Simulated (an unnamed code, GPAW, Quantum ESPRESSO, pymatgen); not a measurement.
# V3Si: is the PBE cell converged?, part 2 of 2

A determination of V3Si (Physica Status Solidi, Sectio A: Applied Research 44 499 1977; from the Crystallography Open Database) has the symmetry Pm-3n by its coordinates and, in the standard setting, a = 4.7249 Å; the temperature isn't stated. Of 3 other database entries left by a screen for date, conditions and known doubts (one for each paper, copies merged, outliers from papers on other subjects dropped), 3 agree within 0.3 % on the edges; their volumes differ by -0.2 to +0.8 %. An edge of 4.7243 Å at 300 K is reported in arxiv:2309.11055. The runs start from another database entry of the same phase, one of these (a = 4.7320 Å). The calculations give a static lattice, without the thermal and zero-point expansion that the measured cell holds, so a cell somewhat smaller than measured can be the better one. Before PBE is judged against this, how far do numerical settings and the program move its result?

Plane-wave DFT relaxations.

So far. Step 5 (PBE, cutoff 600 eV): PBE, cutoff 600 eV: volume error -1.5 %, against -1.5 % for PBE; the edges move by 0.01 % at most.

**6. PBE, k-mesh 9×9×9**

Level of this step: DFT, PBE, plane waves, PAW files of the set soft_1, scalar-relativistic, ferromagnetic start, cell and ions relaxed at zero pressure, no thermal or zero-point expansion; PAW set soft_1 (unnamed code).

This run takes the base input with another k-mesh, to see whether the cell has converged in Brillouin-zone sampling.

Contents of input.yaml:

```yaml
crystal:
  lattice:
    - [4.732, 0.0, 0.0]
    - [0.0, 4.732, 0.0]
    - [0.0, 0.0, 4.732]
  atoms:
    - { symbol: V, position: [0.25, 0.0, 0.5], spin: 2.0 }
    - { symbol: V, position: [0.5, 0.75, 0.0], spin: 2.0 }
    - { symbol: V, position: [0.75, 0.0, 0.5], spin: 2.0 }
    - { symbol: V, position: [0.5, 0.25, 0.0], spin: 2.0 }
    - { symbol: V, position: [0.0, 0.5, 0.75], spin: 2.0 }
    - { symbol: V, position: [0.0, 0.5, 0.25], spin: 2.0 }
    - { symbol: Si, position: [0.0, 0.0, 0.0] }
    - { symbol: Si, position: [0.5, 0.5, 0.5] }
magnetization:
  spin_polarized: true
kpoints:
  mp_grid: { grid: [9, 9, 9] }
scf:
  occupations: { method: fermi_dirac, width: 0.05 }
hamiltonian:
  xc: pbe
  pseudopotentials: { kind: paw, paw: { folder: soft_1 } }
relax:
  f_tol: 0.01
  max_steps: 60
  cell: { stress_tol: 0.02 }
output:
  forces: true
  stress: true
```

Started as:

```sh
$ dft run input.yaml --threads 4 --pin off --max-ram 16384MiB --backend cpu --events-out ev --progress --plain --runs-dir out
```

Numbers of over 12 decimals in the logs are rounded to 6 here.

Log:

```text
[...]
Crystal: 8 atoms, lattice volume = 105.958 Å³
Basis set: ecut = 420 eV, 2103 PW (Γ), exchange–correlation on 64×64×64 points (8 copies of the dense FFT grid, shifted against one another)
Bands: 59, of which v1, the nominal top of the filled ones, is band 43 counted from 1 (42 counted from 0)
Symmetry: 48 space group operations
[...]
- [4.701617, 0, 0]
    - [0, 4.701617, 0]
    - [0, 0, 4.701617]
  atoms:
    - { symbol: V, position: [0.25, 0, 0.5] }
    - { symbol: V, position: [0.5, 0.750000, 0] }
    - { symbol: V, position: [0.750000, 0, 0.5] }
    - { symbol: V, position: [0.5, 0.25, 0] }
    - { symbol: V, position: [0, 0.5, 0.750000] }
    - { symbol: V, position: [0, 0.5, 0.25] }
    - { symbol: Si, position: [0, 0, 0] }
    - { symbol: Si, position: [0.5, 0.5, 0.5] }
[key lines of the parts left out:]
SCF converged after 9 iterations
Magnetization: -0.0000 μB (43.0000 up, 43.0000 down)
Free energy (F): -18749.872488 eV
Fermi energy:    15.805578 eV
P = ⅓ Tr σ = -0.0056 GPa (-0.056 kbar)
```

It took 38 s on 4 threads of Arm Neoverse V1, shared host; peak memory 0.67 GiB.

Conventional cell: a = 4.7016 Å (-0.49 %); volume 12.991 Å³ an atom; the starting moments died out.

PBE, k-mesh 9×9×9: volume error -1.5 %, against -1.5 % for PBE; the edges move by 0.00 % at most.

**7. PBE (QE, GBRV)**

Another program, Quantum ESPRESSO, with other potentials tests how much of the PBE result belongs to the implementation.

Contents of pw.in:

```
&control
  calculation = 'vc-relax'
  pseudo_dir = './'
  outdir = './tmp'
  disk_io = 'none'
  tstress = .true.
  tprnfor = .true.
  forc_conv_thr = 3.89e-04
  etot_conv_thr = 1.0e-4
  nstep = 60
/
&system
  ibrav = 0
  nat = 8
  ntyp = 2
  ecutwfc = 40
  ecutrho = 240
  occupations = 'smearing'
  smearing = 'fd'
  degauss = 0.00367
  nspin = 2
  starting_magnetization(1) = 0.40
/
&electrons
  conv_thr = 4.0e-08
  mixing_beta = 0.4
  electron_maxstep = 120
/
&ions
/
&cell
  press_conv_thr = 0.15
/
ATOMIC_SPECIES
  V 50.941 v_pbe_v1.4.uspp.F.UPF
  Si 28.085 si_pbe_v1.uspp.F.UPF
CELL_PARAMETERS angstrom
  4.73200000 0.00000000 0.00000000
  0.00000000 4.73200000 0.00000000
  0.00000000 0.00000000 4.73200000
ATOMIC_POSITIONS crystal
  V 0.25000000 0.00000000 0.50000000
  V 0.50000000 0.75000000 0.00000000
  V 0.75000000 0.00000000 0.50000000
  V 0.50000000 0.25000000 0.00000000
  V 0.00000000 0.50000000 0.75000000
  V 0.00000000 0.50000000 0.25000000
  Si 0.00000000 0.00000000 0.00000000
  Si 0.50000000 0.50000000 0.50000000
K_POINTS automatic
  7 7 7 0 0 0
```

Started as:

```sh
$ OMP_NUM_THREADS=1 mpirun -n 4 pw.x -nk 4 -in pw.in > pw.x.log
```

Log:

```text
Program PWSCF v.7.5 starts

     This program is part of the open-source Quantum ESPRESSO suite
     for quantum simulation of materials; please cite
         "P. Giannozzi et al., J. Phys.:Condens. Matter 21 395502 (2009);
         "P. Giannozzi et al., J. Phys.:Condens. Matter 29 465901 (2017);
         "P. Giannozzi et al., J. Chem. Phys. 152 154105 (2020);
          URL
[...]
0.00000000   0.00000076   0.00000000            0.00        0.11        0.00
   0.00000000   0.00000000   0.00000076            0.00        0.00        0.11

     Message from routine punch:
     Nothing written, as per user request (disk_io='none')

     [... timings left out ...]
=------------------------------------------------------------------------------=
   JOB DONE.
=------------------------------------------------------------------------------=
[key lines of the parts left out:]
!    total energy              =    -889.91894337 Ry
total magnetization       =    -0.00 Bohr mag/cell
the Fermi energy is    15.8446 ev
convergence has been achieved in  12 iterations
```

Conventional cell: a = 4.7000 Å (-0.53 %); volume 12.978 Å³ an atom; the starting moments died out.

PBE (QE, GBRV): volume error -1.6 %, against -1.5 % for PBE; the edges move by 0.04 % at most.

**8. PBE (GPAW)**

Another program, GPAW, with other potentials tests how much of the PBE result belongs to the implementation.

Contents of run.py:

```python
from ase import Atoms
from ase.constraints import FixSymmetry
from ase.filters import FrechetCellFilter
from ase.optimize import BFGS
from ase.parallel import parprint
from gpaw import GPAW, PW, FermiDirac

atoms = Atoms(["V", "V", "V", "V", "V", "V", "Si", "Si"],
              cell=[[4.732, 0.0, 0.0], [0.0, 4.732, 0.0], [0.0, 0.0, 4.732]],
              scaled_positions=[[0.25, 0.0, 0.5], [0.5, 0.75, 0.0], [0.75, 0.0, 0.5], [0.5, 0.25, 0.0], [0.0, 0.5, 0.75], [0.0, 0.5, 0.25], [0.0, 0.0, 0.0], [0.5, 0.5, 0.5]],
              magmoms=[2.0, 2.0, 2.0, 2.0, 2.0, 2.0, 0.0, 0.0],
              pbc=True)
atoms.calc = GPAW(mode=PW(700), xc="PBE", kpts={"size": (7, 7, 7), "gamma": True},
                  occupations=FermiDirac(0.05), convergence={"density": 1e-6}, maxiter=150, txt="gpaw.txt")
atoms.set_constraint(FixSymmetry(atoms))
opt = BFGS(FrechetCellFilter(atoms), trajectory="relax.traj")
done = opt.run(fmax=0.01, steps=60)
parprint("converged:", done)
parprint("cell:", atoms.cell.cellpar().round(5))
parprint("pressure (GPa): %.3f" % (-atoms.get_stress()[:3].mean() * 160.21766))
```

Started as:

```sh
$ OMP_NUM_THREADS=1 mpirun -n 4 gpaw python run.py > run.log
```

Log:

```text
Step     Time          Energy          fmax
BFGS:    0 --:--:--      -65.579127        0.189321
BFGS:    1 --:--:--      -65.580595        0.173823
BFGS:    2 --:--:--      -65.588364        0.002657
converged: True
cell: [ 4.7125  4.7125  4.7125 90.     90.     90.    ]
pressure (GPa): 0.033
```

Conventional cell: a = 4.7125 Å (-0.26 %); volume 13.082 Å³ an atom; the starting moments died out.

PBE (GPAW): volume error -0.8 %, against -1.5 % for PBE; the edges move by 0.23 % at most; the session doesn't test why, and the cutoff of that run wasn't checked.

**9. PBE, cutoff 150 eV**

The next run changes the settings shown in the input.

Changes to input.yaml since step 6:

```diff
@@ -17,5 +17,6 @@
 kpoints:
-  mp_grid: { grid: [9, 9, 9] }
+  mp_grid: { grid: [7, 7, 7] }
 scf:
   occupations: { method: fermi_dirac, width: 0.05 }
+  max_iter: 80
 hamiltonian:
@@ -25,3 +26,3 @@
   f_tol: 0.01
-  max_steps: 60
+  max_steps: 30
   cell: { stress_tol: 0.02 }
@@ -30 +31,3 @@
   stress: true
+basis:
+  ecutwfc: 150
```

Started as:

```sh
$ dft run input.yaml --threads 4 --pin off --max-ram 16384MiB --backend cpu --events-out ev --progress --plain --runs-dir out
```

Log:

```text
Warning: basis.ecutwfc = 150 eV is below the records' recommended 420 eV, and the density's cutoff is lower with it unless basis.ecutrho_ratio is high enough to keep the records' density cutoff: compare with a run at a higher cutoff
The last accepted step is kept in <dir> (removed where the run ends without a failure and the disk answers)
Engine: dft, aarch64-unknown-linux-gnu
Pseudopotentials: kind: paw
Pseudopotential: V, paw, valence charge 13, recommended cutoff 420 eV (normal), soft_1/V.paw
Pseudopotential: Si, paw, valence charge 4, recommended cutoff 420 eV (normal), soft_1/Si.paw
Functional definition: PBE
  parameter kappa = 0.804
  parameter beta = 0.066725
  exchange = pbe_x(kappa = kappa, mu = beta*pi^2/3)
  correlation = pbe_c(beta = beta)
Crystal: 8 atoms, lattice volume = 105.958 Å³
Basis set: ecut = 150 eV, 461 PW (Γ), exchange–correlation on 40×40×40 points (8 copies of the dense FFT grid, shifted against one another)
Bands: 59, of which v1, the nominal top of the filled ones, is band 43 counted from 1 (42 counted from 0)
Symmetry: 48 space group operations
Space group: Pm-3n (ITA 223), of the structure as read, at distance tolerance 4.7e-5 Å
Magnetic group: BNS 223.104 (UNI 1606), of the structure as read, at distance tolerance 4.7e-5 Å
k-points: 20 of 343
Non-local potential: V, projectors of the file, l = 0: 3, l = 1: 2, l = 2: 3, l = 3: 1
Non-local potential: Si, projectors of the file, l = 0: 2, l = 1: 2, l = 2: 1
PAW form: soft (Blöchl's): semilocal exchange-correlation on the pseudo side does not see the compensation charge
PAW one-centre angular grid: V, 590 points (default); XC on 64 Gauss nodes
PAW one-centre angular grid: Si, 110 points (default); XC on 64 Gauss nodes
Initial density: superposition of atomic densities (chi_scale 0.1, normalization cell)
Starting moments: Σ|m| = 12 μB on 6 of 8 sites
Initial wavefunctions: pseudopotential atomic-orbital guess
Functional: x = pbe(κ = 0.804, μ = 0.219515), c = pbe(β = 0.066725)
SCF iter   1: F=—  HF=-18673.353435 eV  |F-HF|=—  |Δ(HF+E_count)|=         —  Δρ=2.35e-1 (↑2.35e-1 ↓7.81e-2)  dr2=6.80e1  dr2_m=8.08e0  M=5.154 μB ∫|m|=5.296 μB  β_m=0.30  ethr=3.10e-3  ⟨swp⟩=6.5  Hψ=8138  notcnv=0
Mixer restart at iter 1: flushing history
preconditioner: auto → Kerker (q_TF=auto, 2.635 Å⁻¹)  [metal: Δε(μ)=0.016 eV  Ē_g=7.328 eV  σ=0.050 eV  W_gap=0.08  n_scr=26 (ndim 8)  ℏωp=22.2 eV  f_vac=0.000  D(μ)=5.88/eV (n_scr^D=56)]
spin=Collinear: Kerker preconditioning applied to the charge; magnetization (m = ρ↑ − ρ↓) channel mixes plain (no charge-response kernel on spin).
[...]
Spin contamination: 0.0000 ħ² per cell (⟨S²⟩ above its minimum at these occupations)
Per-site moments (μB) at R_I (Å): [(9.06898242037976e-8, 0.910025), (9.068982362410317e-8, 0.910025), (9.068982394249799e-8, 0.910025), (9.068982364086846e-8, 0.910025), (9.06898237219643e-8, 0.910025), (9.06898237102457e-8, 0.910025), (3.905782976312202e-9, 1.017439), (3.9057829529104795e-9, 1.017439)]
Free energy (F): -18631.151352 eV
Harris-Foulkes:  -18631.151352 eV  (|F-HF|=0.00e0)
Internal energy: -18631.083019 eV  (E = F + TS)
E sigma→0 (E₀):  -18631.117185 eV
Entropy (-TS):   -0.068333 eV (-8.542 meV/atom)
Fermi energy:    19.376615 eV
--- Per-component energies (eV) ---
  E_band       = -758.794296
  E_kinetic    = 1998.350663
  E_local      = -5645.613921  (includes V_loc(G=0)·N_el)
  E_nonlocal   = 542.977078
  E_hartree    = 2375.440551
  E_xc         = -839.789359
  E_vxc        = -1019.071857  (∫ρ·V_xc dr)
  E_paw        = -7786.299609  (= ΣΔE_a)
  E_vpaw       = -1386.579591  (= ΣTr[D̂ρ^β])
  E_aug_tail   = 0.262208  (compensation charges beyond the density's cutoff)
  E_ewald      = -9276.410630
  E_smearing   = -0.068333  (= −TS)
  E_closure    = -0.000000  (closes the sum)
  Σ components = -18631.151352   (vs F -18631.151352, Δ=0.00e0)
--- Forces (eV/Å), atoms counted from 1 ---
  atom   1  V     -0.00000000    -0.00000000    -0.00000000
  atom   2  V      0.00000000    -0.00000000     0.00000000
  atom   3  V      0.00000000    -0.00000000     0.00000000
  atom   4  V     -0.00000000     0.00000000    -0.00000000
  atom   5  V     -0.00000000    -0.00000000     0.00000000
  atom   6  V      0.00000000     0.00000000     0.00000000
  atom   7  Si     0.00000000    -0.00000000    -0.00000000
  atom   8  Si     0.00000000     0.00000000     0.00000000
  max |Σ_I F_I| component: 1.73e-17 eV/Å
--- Stress (GPa, compression-positive) ---
       -0.112985       0.000000       0.000000
        0.000000      -0.112985       0.000000
        0.000000       0.000000      -0.112985
  P = ⅓ Tr σ = -0.1130 GPa (-1.130 kbar)
End of that report.
this run last wrote the structure of step 30 to <dir>
Error: variable-cell relaxation did not converge after 30 `relax_step` rows, as none of its last 9 fresh-basis SCF(s) at a relaxed cell met both thresholds with a finite energy. The last misses `relax.cell.stress_tol`: largest allowed force component 5.22e-17 eV/Å (`relax.f_tol` 1.00e-2 eV/Å), stress off the target on the free part of the cell 1.13e-1 GPa (`relax.cell.stress_tol` 2.00e-2 GPa), F+E_penalty+E_count -18631.15135174 eV. The closest is row 30, whose structure comes with this error. Larger ratio of force or stress to its threshold at each such SCF whose figures are numbers: 2264.734, 2234.859, 1333.359, 896.694, 355.447, 310.523, 231.484, 55.263, 5.650. [rest of the remark cut]
  cell:  # Å, volume = 85.8969 Å³
    - [4.412241, 0, 0]
    - [0, 4.412241, 0]
    - [0, 0, 4.412241]
  atoms:
    - { symbol: V, position: [0.25, 0, 0.5] }
    - { symbol: V, position: [0.5, 0.750000, 0] }
    - { symbol: V, position: [0.750000, 0, 0.5] }
    - { symbol: V, position: [0.5, 0.25, 0] }
    - { symbol: V, position: [0, 0.5, 0.750000] }
    - { symbol: V, position: [0, 0.5, 0.25] }
    - { symbol: Si, position: [0, 0, 0] }
    - { symbol: Si, position: [0.5, 0.5, 0.5] }
[key lines of the parts left out:]
Magnetization: 0.0000 μB (43.0000 up, 43.0000 down)
```

The job ended after 46 s (4 threads; peak memory 0.36 GiB).

The run stopped without converging, so none of its numbers is a property of the system.

The program's message: “Error: variable-cell relaxation did not converge after 30 `relax_step` rows, as none of its last 9 fresh-basis SCF(s) at a relaxed cell met both thresholds with a finite energy. The last misses `relax …”

The fault put into the input: cutoff far too low (ecut = 150).

An incomplete basis adds a spurious (Pulay) stress, which drives the cell away from its true size. The cure is the recommended cutoff or more.

**10. Side by side**

| run | Δa (%) | ΔV (%) | wall time |
| --- | --- | --- | --- |
| PBE | -0.49 | -1.5 | 24 s |
| PBE, k-mesh 4×4×4 | -0.57 | -1.7 | 9.8 s |
| PBE, cutoff 300 eV | -0.60 | -1.8 | 32 s |
| PBE, cutoff 600 eV | -0.50 | -1.5 | 33 s |
| PBE, k-mesh 9×9×9 | -0.49 | -1.5 | 38 s |
| PBE (QE, GBRV) | -0.53 | -1.6 | – |
| PBE (GPAW) | -0.26 | -0.8 | – |

The unnamed code times are on 4 threads of Arm Neoverse V1, shared host.

**11. Outcome**

* measured volume: 13.185 Å³ an atom
* PBE, base settings: 12.992 Å³ an atom (-1.5 %)
* range over the runs of the table: -1.8 to -0.8 %

What this shows: Among the runs of the table, settings and programs move the PBE volume by 0.7 points at most (PBE (GPAW)) and single edges by 0.23 %, against a volume error of -1.5 % in the base run. A denser mesh and a higher cutoff move no edge by more than 0.02 %. Across programs and their potentials the volume differs by -0.1 points (PBE (QE, GBRV)) and +0.7 points (PBE (GPAW)); their own cutoffs and meshes weren't tested, so this compares set-ups and not programs. Thermal and zero-point motion add to the measured volume, from a few tenths of a percent in stiff or open networks to a few percent in soft salts, soft metals and crystals of the lightest elements. A static lattice lacks it, so the fair target lies below the measured volume, by an amount that wasn't calculated. The other entries differ from the reference by up to 0.8 % in volume. The series held 16 more runs that this account leaves out, of which 5 used unsound settings on purpose. Their results may lie outside the ranges given here.

[Logs are printed without paths, hosts, clocks, repeated set-up lines and the standing remarks that a program may print on its own settings, such as how far it seeks lower states.]

[Hosts, paths, dates, database ids (printed as entryN), source tags and the programs' standing remarks are cut or masked in the printed files.]

[Quantum ESPRESSO's closing line is left out.]
